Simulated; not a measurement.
**Quasi-harmonic thermodynamics of TiCo (Pm-3m)**

Wanted: α(T), C_P(T) and B(T) of TiCo in the quasi-harmonic approximation. The starting cell is a computed one from a database.

Program: an electronic-structure code. Level of theory: DFT PBE, scalar-relativistic, plane waves, PAW. Results are calculated unless marked as measured.

Report form: the programs' logs are mostly left out.

## Step 1: Set-up

It takes space group Pm-3m (No. 221, cubic). The conventional cell has a = 2.986 Å, b = 2.986 Å, c = 2.986 Å, α = 90.00°, β = 90.00°, γ = 90.00°. Nearest to Ti lie 8 Co at 2.59 Å. Nearest to Co lie 8 Ti at 2.59 Å. Farther neighbours are not listed.

Structure file:

```cif
data_structure
_symmetry_space_group_name_H-M 'P 1'
_symmetry_Int_Tables_number 1
_cell_length_a 2.9861
_cell_length_b 2.9861
_cell_length_c 2.9861
_cell_angle_alpha 90.000
_cell_angle_beta 90.000
_cell_angle_gamma 90.000
_cell_volume 26.63
loop_
_atom_site_label
_atom_site_type_symbol
_atom_site_fract_x
_atom_site_fract_y
_atom_site_fract_z
_atom_site_occupancy
Ti1 Ti 0.00000 0.00000 0.00000 1
Co2 Co 0.50000 0.50000 0.50000 1
```

## Step 2: Probe on a coarse mesh

Before spending time, one coarse run tells the gap and the pressure of the starting cell.

The input, input.yaml:

```yaml
crystal:
  lattice:
    - [2.98611099, 0.0, 0.0]
    - [0.0, 2.98611099, 0.0]
    - [0.0, 0.0, 2.98611099]
  atoms:
    - { symbol: Ti, position: [0.0, 0.0, 0.0], spin: -1.0 }
    - { symbol: Co, position: [0.5, 0.5, 0.5], spin: 3.0 }
kpoints:
  mp_grid: { grid: [6, 6, 6] }
hamiltonian:
  xc: pbe
scf:
  occupations: { method: gaussian, width: 0.1 }
  lower_state_search: "off"
output:
  forces: true
  stress: true
  eigenvalues: true
  populations: true
magnetization:
  spin_polarized: true
```

Run with:

```
> dft run input.yaml --threads 4 --pin off --max-ram 8192MiB --backend cpu --events-out ev --progress --plain --runs-dir out
```

Elapsed: 1.9 s, on 4 threads of Arm Neoverse V1, shared host; peak memory 0.3 GiB.

This step gave:

| Item | Value |
| --- | --- |
| magnetization | 0.3904 μB |
| absolute magnetization | 0.6994 μB |
| site moments | -0.08606, 0.5432 μB |
| pressure | -1.883 GPa |
| volume per atom | 13.31 Å³/atom |
| gap on the k-mesh | 0 eV |

Site moment by atom:

| atom | site moment (μB) |
| --- | --- |
| Ti1 | -0.086 |
| Co2 | 0.543 |

The start is under -1.9 GPa at this level and looks like a metal on this mesh.

## Step 3: Finding the static equilibrium

Phonons are second derivatives about a minimum, so cell and atoms are relaxed first, inside the symmetry of the start.

input.yaml, the sections that differ from step 2:

```yaml
crystal:
  lattice:
    - [2.98611099, 0.0, 0.0]
    - [0.0, 2.98611099, 0.0]
    - [0.0, 0.0, 2.98611099]
  atoms:
    - { symbol: Ti, position: [0.0, 0.0, 0.0] }
    - { symbol: Co, position: [0.5, 0.5, 0.5], spin: 0.6 }
kpoints:
  mp_grid: { grid: [14, 14, 14] }
output:
  forces: true
  stress: true
  eigenvalues: true
  populations: true
  write_density: true
  write_potential: true
  elf: true
  volumetric_format: npy
relax:
  adjacent_minimum: "off"
  f_tol: 0.005
  max_steps: 80
  cell: { stress_tol: 0.05 }
# hamiltonian, scf, magnetization: as in step 2
```

Wall time 10 s (4 threads); peak memory 0.42 GiB; 38 s of CPU time.

Little changed from the start: no atom moved by 0.005 Å and no cell edge by 0.1 %.

Numbers from this step:

```
magnetization          : 0.8867 μB
absolute magnetization : 1.111 μB
site moments           : -0.03231, 0.9889 μB
pressure               : -0.005468 GPa
```

Site moment by atom:

| atom | site moment (μB) |
| --- | --- |
| Ti1 | -0.032 |
| Co2 | 0.989 |

Spin density in the ac plane at fractional y = 0.500, with atoms of Co within 0.2 Å of it.

Values in e/Å³, 15 rows by 15 columns:
```
0.0 0.0 0.0 0.0 0.0 0.0 0.0 0.0 0.0 0.0 0.0 0.0 0.0 0.0 0.0
0.0 0.0 0.0 0.0 0.0 0.0 0.0 0.0 0.0 0.0 0.0 0.0 0.0 0.0 0.0
0.0 0.0 0.0 0.0 0.0 0.0 0.1 0.1 0.1 0.1 0.0 0.0 0.0 0.0 0.0
0.0 0.0 0.0 0.0 0.0 0.0 0.1 0.2 0.2 0.1 0.0 0.0 0.0 0.0 0.0
0.0 0.0 0.0 0.0 0.0 0.1 0.2 0.6 0.6 0.2 0.1 0.0 0.0 0.0 0.0
0.0 0.0 0.0 0.1 0.1 0.2 0.5 1.4 1.4 0.5 0.2 0.1 0.1 0.0 0.0
0.0 0.0 0.0 0.1 0.2 0.6 1.4 3.0 3.0 1.4 0.6 0.2 0.1 0.0 0.0
0.0 0.0 0.0 0.1 0.2 0.6 1.4 3.0 3.0 1.4 0.6 0.2 0.1 0.0 0.0
0.0 0.0 0.0 0.1 0.1 0.2 0.5 1.4 1.4 0.5 0.2 0.1 0.1 0.0 0.0
0.0 0.0 0.0 0.0 0.0 0.1 0.2 0.6 0.6 0.2 0.1 0.0 0.0 0.0 0.0
0.0 0.0 0.0 0.0 0.0 0.0 0.1 0.2 0.2 0.1 0.0 0.0 0.0 0.0 0.0
0.0 0.0 0.0 0.0 0.0 0.0 0.1 0.1 0.1 0.1 0.0 0.0 0.0 0.0 0.0
0.0 0.0 0.0 0.0 0.0 0.0 0.0 0.0 0.0 0.0 0.0 0.0 0.0 0.0 0.0
0.0 0.0 0.0 0.0 0.0 0.0 0.0 0.0 0.0 0.0 0.0 0.0 0.0 0.0 0.0
0.0 0.0 0.0 0.0 0.0 0.0 0.0 0.0 0.0 0.0 0.0 0.0 0.0 0.0 0.0
```
Columns run along a (3.0 Å), rows up along c (3.0 Å). Atoms in or near the plane, at fractional coordinates: Co at (0.50, 0.50).

Electrostatic potential energy in the ac plane at fractional y = 0.500, with atoms of Co within 0.2 Å of it. With pseudopotentials it is smooth inside the atoms' cores, unlike the true potential.

Values in eV, 15 rows by 15 columns:
```
 16  16  16  17  18  18  18  18  18  18  18  18  17  16  16
 16  16  17  17  17  16  16  15  15  16  16  17  17  17  16
 17  17  17  16  15  12   9   5   5   9  12  15  16  17  17
 18  18  17  15  11   2  -8 -15 -15  -8   2  11  15  17  18
 18  18  16  12   2 -14 -28 -34 -34 -28 -14   2  12  16  18
 19  18  16   9  -8 -28 -40 -47 -47 -40 -28  -8   9  16  18
 19  18  15   5 -15 -34 -47 -47 -47 -47 -34 -15   5  15  18
 19  18  15   5 -15 -34 -47 -47 -47 -47 -34 -15   5  15  18
 19  18  16   9  -8 -28 -40 -47 -47 -40 -28  -8   9  16  18
 18  18  16  12   2 -14 -28 -34 -34 -28 -14   2  12  16  18
 18  18  17  15  11   2  -8 -15 -15  -8   2  11  15  17  18
 17  17  17  16  15  12   9   5   5   9  12  15  16  17  17
 16  16  17  17  17  16  16  15  15  16  16  17  17  17  16
 16  16  16  17  18  18  18  18  18  18  18  18  17  16  16
 15  16  16  17  18  18  19  19  19  19  18  18  17  16  16
```
Columns run along a (3.0 Å; values clipped at the 3rd and 97th percentile), rows up along c (3.0 Å). Atoms in or near the plane, at fractional coordinates: Co at (0.50, 0.50).

ELF in the ac plane at fractional y = 0.500, with atoms of Co within 0.2 Å of it. It is the smooth field of the valence electrons, not physical close to the nuclei.

Ten even steps from '_' (0.13) to '@' (0.97):
```
....::--------::::--------::..
::::::--::::..____..::::--::::
------::..____________..::----
----::..________________..::--
==--::____..--++++--..____::--
==--..____--##@@@@##--____..--
--::______++@@@@@@@@++______::
--::______++@@@@@@@@++______::
==--..____--##@@@@##--____..--
==--::____..--++++--..____::--
----::..________________..::--
------::..____________..::----
::::::--::::..____..::::--::::
....::--------::::--------::..
__..::----====----====----::..
```
Columns run along a (3.0 Å), rows up along c (3.0 Å). Atoms in or near the plane, at fractional coordinates: Co at (0.50, 0.50).

## Step 4: Tight relaxation

The relaxation is repeated with tighter thresholds on force and stress, since phonons are sensitive to what is left; a change of mesh or smearing in the input moves the cell too.

The input, input.yaml:

```yaml
crystal:
  lattice:
    - [2.9855863544, 0.0, 0.0]
    - [0.0, 2.9855863544, 0.0]
    - [0.0, 0.0, 2.9855863544]
  atoms:
    - { symbol: Ti, position: [0.0, 0.0, 0.0] }
    - { symbol: Co, position: [0.5, 0.5, 0.5], spin: 1.09 }
kpoints:
  mp_grid: { grid: [16, 16, 16] }
hamiltonian:
  xc: pbe
scf:
  occupations: { method: gaussian, width: 0.15 }
  lower_state_search: "off"
output:
  forces: true
  stress: true
  eigenvalues: true
  populations: true
magnetization:
  spin_polarized: true
relax:
  adjacent_minimum: "off"
  f_tol: 0.001
  max_steps: 60
  cell: { stress_tol: 0.01 }
```

The job ended after 12 s (4 threads; peak memory 0.46 GiB; 47 s of CPU time).

Little changed from the start: no atom moved by 0.005 Å and no cell edge by 0.1 %.

This step gave:

| Property | Result |
| --- | --- |
| magnetization | 0.8700 μB |
| absolute magnetization | 1.100 μB |
| site moments | -0.03525, 0.9764 μB |
| pressure | -0.001030 GPa |
| volume per atom | 13.30 Å³/atom |

The residual pressure is -0.0010 GPa, small enough for phonons.

## Step 5: An input with a fault

This input was changed on purpose, to see how the program answers.

The input, input.yaml:

```yaml
crystal:
  lattice:
    - [2.9854663225, 0.0, 0.0]
    - [0.0, 2.9854663225, 0.0]
    - [0.0, 0.0, 2.9854663225]
  atoms:
    - { symbol: Ti, position: [0.0, 0.0, 0.0] }
    - { symbol: Co, position: [0.5, 0.5, 0.5], spin: 1.07 }
kpoints:
  mp_grid: { grid: [16, 16, 16] }
hamiltonian:
  xc: pbe
scf:
  occupations: { method: gaussian, width: 0.15 }
  lower_state_search: "off"
  max_iter: 80
output:
  eigenvalues: true
  populations: true
magnetization:
  spin_polarized: true
phonons:
  method: dfpt
  thermal_expansion: {}
```

Elapsed: 0.03 s, on 4 threads; peak memory 0.031 GiB.

The program refused the input before any cycle.

The program's message: “Error: invalid value for `phonons.thermal_expansion`: set with method: dfpt but no qmesh, whose force constants give each cell's vibrations; set qmesh ([6, 6, 6], say) or remove thermal_expansion”

The fault put into the input: thermal expansion with neither a supercell nor a q mesh.

## Step 6: Phonons on strained cells

The study relaxes the crystal at several strains, solves the phonons on some of them and minimises the free energy at each temperature (static energy, vibrations, the electrons in a metal, and PV under a set pressure); the q-mesh sets how far the force constants reach.

Changes to input.yaml since step 5:

```diff
@@ -15,3 +15,2 @@
   lower_state_search: "off"
-  max_iter: 80
 output:
@@ -23,2 +22,4 @@
   method: dfpt
+  qmesh: [2, 2, 2]
+  temperatures: { t_max: 900.0, t_step: 50 }
   thermal_expansion: {}
```

Elapsed: 25 min, on 4 threads; peak memory 2.6 GiB.

Numbers from this step:

```
magnetization                                    : 0.8703 μB
absolute magnetization                           : 1.101 μB
site moments                                     : -0.03548, 0.9772 μB
pressure                                         : -0.01081 GPa
volume expansion coefficient at 298 K            : 23.82 1e-6/K
C_P at 298 K                                     : 23.91 J/mol-atom/K
entropy at 298 K                                 : 29.36 J/mol-atom/K
isothermal bulk modulus at 298 K                 : 158.5 GPa
Grüneisen parameter at 298 K                     : 1.288
volume at 298 K                                  : 13.42 Å³/atom
principal linear expansion coefficients at 298 K : 7.941, 7.941, 7.941 1e-6/K
```

Strained cells of the study; zero-point energy where phonons were solved; the pressures are stresses at a fixed cutoff and can carry an offset from the finite basis. Expansion cells, by row:

| cell | \|a\| (Å) | \|b\| (Å) | \|c\| (Å) | V (Å³/atom) | E - E_lowest (meV/atom) | pressure, compression positive (GPa) | gap (eV) | zero-point energy (meV/atom) |
| --- | --- | --- | --- | --- | --- | --- | --- | --- |
| 1 | 2.985 | 2.985 | 2.985 | 13.3 | 0 | -0.088 | - | - |
| 2 | 3.009 | 3.009 | 3.009 | 13.63 | 3.895 | -3.866 | - | - |
| 3 | 2.962 | 2.962 | 2.962 | 12.99 | 3.982 | 4.067 | - | - |
| 4 | 2.986 | 2.986 | 2.986 | 13.31 | 0.001 | -0.11 | - | 36.25 |
| 5 | 3.001 | 3.001 | 3.001 | 13.51 | 1.568 | -2.517 | - | 35.48 |
| 6 | 3.007 | 3.007 | 3.007 | 13.6 | 3.273 | -3.562 | - | 35.13 |
| 7 | 3.018 | 3.018 | 3.018 | 13.75 | 7.268 | -5.173 | - | 34.55 |
| 8 | 2.956 | 2.956 | 2.956 | 12.91 | 6.211 | 5.15 | - | - |
| 9 | 2.971 | 2.971 | 2.971 | 13.11 | 1.517 | 2.445 | - | - |
| 10 | 3.035 | 3.035 | 3.035 | 13.97 | 16.1 | -7.448 | - | - |

Quasi-harmonic; a, b, c are the run's own cell vectors. Expansion, by row:

| T (K) | a (Å) | b (Å) | c (Å) | alpha (deg) | beta (deg) | gamma (deg) | cell volume (Å³/cell) | alpha_a (1e-6/K) | alpha_b (1e-6/K) | alpha_c (1e-6/K) | alpha_V (1e-6/K) | C_P (J/mol-atom/K) | C_V (J/mol-atom/K) | S (J/mol-atom/K) | B_T (GPa) | B_S (GPa) | Grueneisen | extrapolation | fit error (1e-6/K) |
| --- | --- | --- | --- | --- | --- | --- | --- | --- | --- | --- | --- | --- | --- | --- | --- | --- | --- | --- | --- |
| 0 | 2.99 | 2.99 | 2.99 | 90 | 90 | 90 | 26.72 | 0 | 0 | 0 | 0 | 0 | 0 | 0 | 164.9 | 164.9 | - | 0 | 0 |
| 50 | 2.99 | 2.99 | 2.99 | 90 | 90 | 90 | 26.72 | 1.14 | 1.14 | 1.14 | 3.43 | 4.317 | 4.316 | 1.411 | 164.8 | 164.9 | 1.053 | 0 | 0 |
| 100 | 2.99 | 2.99 | 2.99 | 90 | 90 | 90 | 26.73 | 4.32 | 4.32 | 4.32 | 12.96 | 13.98 | 13.96 | 7.605 | 164.1 | 164.3 | 1.226 | 0 | 0 |
| 150 | 2.991 | 2.991 | 2.991 | 90 | 90 | 90 | 26.75 | 6.12 | 6.12 | 6.12 | 18.37 | 19.08 | 19.01 | 14.36 | 162.9 | 163.4 | 1.268 | 0 | 0 |
| 200 | 2.992 | 2.992 | 2.992 | 90 | 90 | 90 | 26.78 | 7.05 | 7.05 | 7.05 | 21.16 | 21.62 | 21.5 | 20.24 | 161.4 | 162.3 | 1.282 | 0 | 0.01 |
| 250 | 2.993 | 2.993 | 2.993 | 90 | 90 | 90 | 26.81 | 7.6 | 7.6 | 7.6 | 22.79 | 23.04 | 22.87 | 25.23 | 160 | 161.1 | 1.286 | 0 | 0.01 |
| 298.1 | 2.994 | 2.994 | 2.994 | 90 | 90 | 90 | 26.84 | 7.94 | 7.94 | 7.94 | 23.82 | 23.91 | 23.69 | 29.36 | 158.5 | 159.9 | 1.288 | 0 | 0.01 |
| 300 | 2.994 | 2.994 | 2.994 | 90 | 90 | 90 | 26.84 | 7.95 | 7.95 | 7.95 | 23.86 | 23.94 | 23.72 | 29.51 | 158.4 | 159.9 | 1.288 | 0 | 0.01 |
| 350 | 2.995 | 2.995 | 2.995 | 90 | 90 | 90 | 26.87 | 8.22 | 8.22 | 8.22 | 24.65 | 24.56 | 24.29 | 33.25 | 156.9 | 158.6 | 1.288 | 0 | 0.01 |
| 400 | 2.997 | 2.997 | 2.997 | 90 | 90 | 90 | 26.91 | 8.43 | 8.43 | 8.43 | 25.29 | 25.04 | 24.72 | 36.56 | 155.3 | 157.3 | 1.287 | 0 | 0.01 |
| 450 | 2.998 | 2.998 | 2.998 | 90 | 90 | 90 | 26.94 | 8.61 | 8.61 | 8.61 | 25.84 | 25.43 | 25.05 | 39.54 | 153.7 | 156 | 1.286 | 0 | 0.01 |
| 500 | 2.999 | 2.999 | 2.999 | 90 | 90 | 90 | 26.98 | 8.78 | 8.78 | 8.78 | 26.34 | 25.76 | 25.33 | 42.23 | 152.2 | 154.8 | 1.285 | 0 | 0.01 |
| 550 | 3 | 3 | 3 | 90 | 90 | 90 | 27.01 | 8.94 | 8.94 | 8.94 | 26.81 | 26.06 | 25.58 | 44.7 | 150.6 | 153.5 | 1.284 | 0 | 0.01 |
| 600 | 3.002 | 3.002 | 3.002 | 90 | 90 | 90 | 27.05 | 9.09 | 9.09 | 9.09 | 27.27 | 26.34 | 25.8 | 46.98 | 149.1 | 152.2 | 1.283 | 0 | 0.01 |
| 650 | 3.003 | 3.003 | 3.003 | 90 | 90 | 90 | 27.09 | 9.24 | 9.24 | 9.24 | 27.72 | 26.6 | 26 | 49.1 | 147.5 | 150.9 | 1.283 | 0 | 0.01 |
| 700 | 3.005 | 3.005 | 3.005 | 90 | 90 | 90 | 27.12 | 9.39 | 9.39 | 9.39 | 28.17 | 26.86 | 26.19 | 51.08 | 146 | 149.7 | 1.283 | 0 | 0.01 |
| 750 | 3.006 | 3.006 | 3.006 | 90 | 90 | 90 | 27.16 | 9.54 | 9.54 | 9.54 | 28.63 | 27.1 | 26.38 | 52.94 | 144.5 | 148.5 | 1.283 | 0 | 0.01 |
| 800 | 3.007 | 3.007 | 3.007 | 90 | 90 | 90 | 27.2 | 9.7 | 9.7 | 9.7 | 29.1 | 27.34 | 26.55 | 54.7 | 143 | 147.3 | 1.284 | 0 | 0.02 |
| 850 | 3.009 | 3.009 | 3.009 | 90 | 90 | 90 | 27.24 | 9.86 | 9.86 | 9.86 | 29.58 | 27.58 | 26.72 | 56.37 | 141.5 | 146.1 | 1.285 | 0 | 0.03 |
| 900 | 3.01 | 3.01 | 3.01 | 90 | 90 | 90 | 27.28 | 10.02 | 10.02 | 10.02 | 30.07 | 27.82 | 26.88 | 57.95 | 140 | 144.9 | 1.286 | 0 | 0.04 |

Expansion coefficient against temperature; values in 1e-6/K:

| temperature (K) | volume | principal 1 |
| --- | --- | --- |
| 0 | 0 | 0 |
| 50 | 3.43 | 1.14 |
| 100 | 13.0 | 4.32 |
| 150 | 18.4 | 6.12 |
| 200 | 21.2 | 7.05 |
| 250 | 22.8 | 7.6 |
| 298 | 23.8 | 7.94 |
| 300 | 23.9 | 7.95 |
| 350 | 24.6 | 8.22 |
| 400 | 25.3 | 8.43 |
| 450 | 25.8 | 8.61 |
| 500 | 26.3 | 8.78 |
| 550 | 26.8 | 8.94 |
| 600 | 27.3 | 9.09 |
| 650 | 27.7 | 9.24 |
| 700 | 28.2 | 9.39 |
| 750 | 28.6 | 9.54 |
| 800 | 29.1 | 9.7 |
| 850 | 29.6 | 9.86 |
| 900 | 30.1 | 10.0 |

At 298 K the volume expansion is 23.8 × 10⁻⁶/K and B_T is 158 GPa. The q-mesh is coarse, so this is a first estimate. The program raised the cutoff to 487.2 eV by itself: with no cutoff typed, the study takes about 1.16 times the default for its relaxations and scales it with the volume for the phonons.

## Step 7: The quasi-harmonic study, q-mesh 4×4×4

Thermal expansion follows from how the free energy of the vibrations (and of the electrons in a metal) changes with strain, so the program makes strained cells, their phonons and a fit in one run.

Changes to input.yaml since step 6:

```diff
@@ -22,3 +22,3 @@
   method: dfpt
-  qmesh: [2, 2, 2]
+  qmesh: [4, 4, 4]
   temperatures: { t_max: 900.0, t_step: 50 }
```

Wall time 48 min (4 threads); peak memory 5.4 GiB.

The run was cut off at its time limit.

## Step 8: Outcome

```yaml
settings_of_these_figures: PBE, 487.2 eV, k 16×16×16, q 2×2×2
volume_expansion_coefficient_at_298_k: 23.82 1e-6/K
c_p_at_298_k: 23.91 J/mol-atom/K
entropy_at_298_k: 29.36 J/mol-atom/K
isothermal_bulk_modulus_at_298_k: 158.5 GPa
grueneisen_parameter_at_298_k: 1.288
volume_at_298_k: 13.42 Å³/atom
principal_linear_expansion_coefficients_at_298_k: 7.941, 7.941, 7.941 1e-6/K
```

In words: Near room temperature TiCo expands by 23.8 × 10⁻⁶/K in volume by PBE, with C_P = 23.9 J/(mol K) per mole of atoms and B_T = 158 GPa. The q-mesh is coarse, and the expansion can converge slowly with it. C_P at room temperature is 96 % of the classical 3R an atom. In this metal the study includes the electrons' free energy, which adds a term that grows with temperature, so the heat capacities need not level off at 3R. The log notes that a few bands missed the eigensolver's threshold in the phonon runs. The program's search for a lower electronic state was switched off, so the magnetic state used is not shown to be the lowest.

[Logs are printed without paths, hosts, clocks, repeated set-up lines and the standing remarks that a program may print on its own settings, such as how far it seeks lower states.]

[Hosts, paths, dates, database ids (printed as entryN), source tags and the programs' standing remarks are cut or masked in the printed files.]

[A step with changed settings may run another functional than the one named; its input shows which.]

[Pressures of single members of a volume series are the stress at the run's cutoff; with an incomplete basis they can lie off −dE/dV of the same runs, and they are not shown converged.]
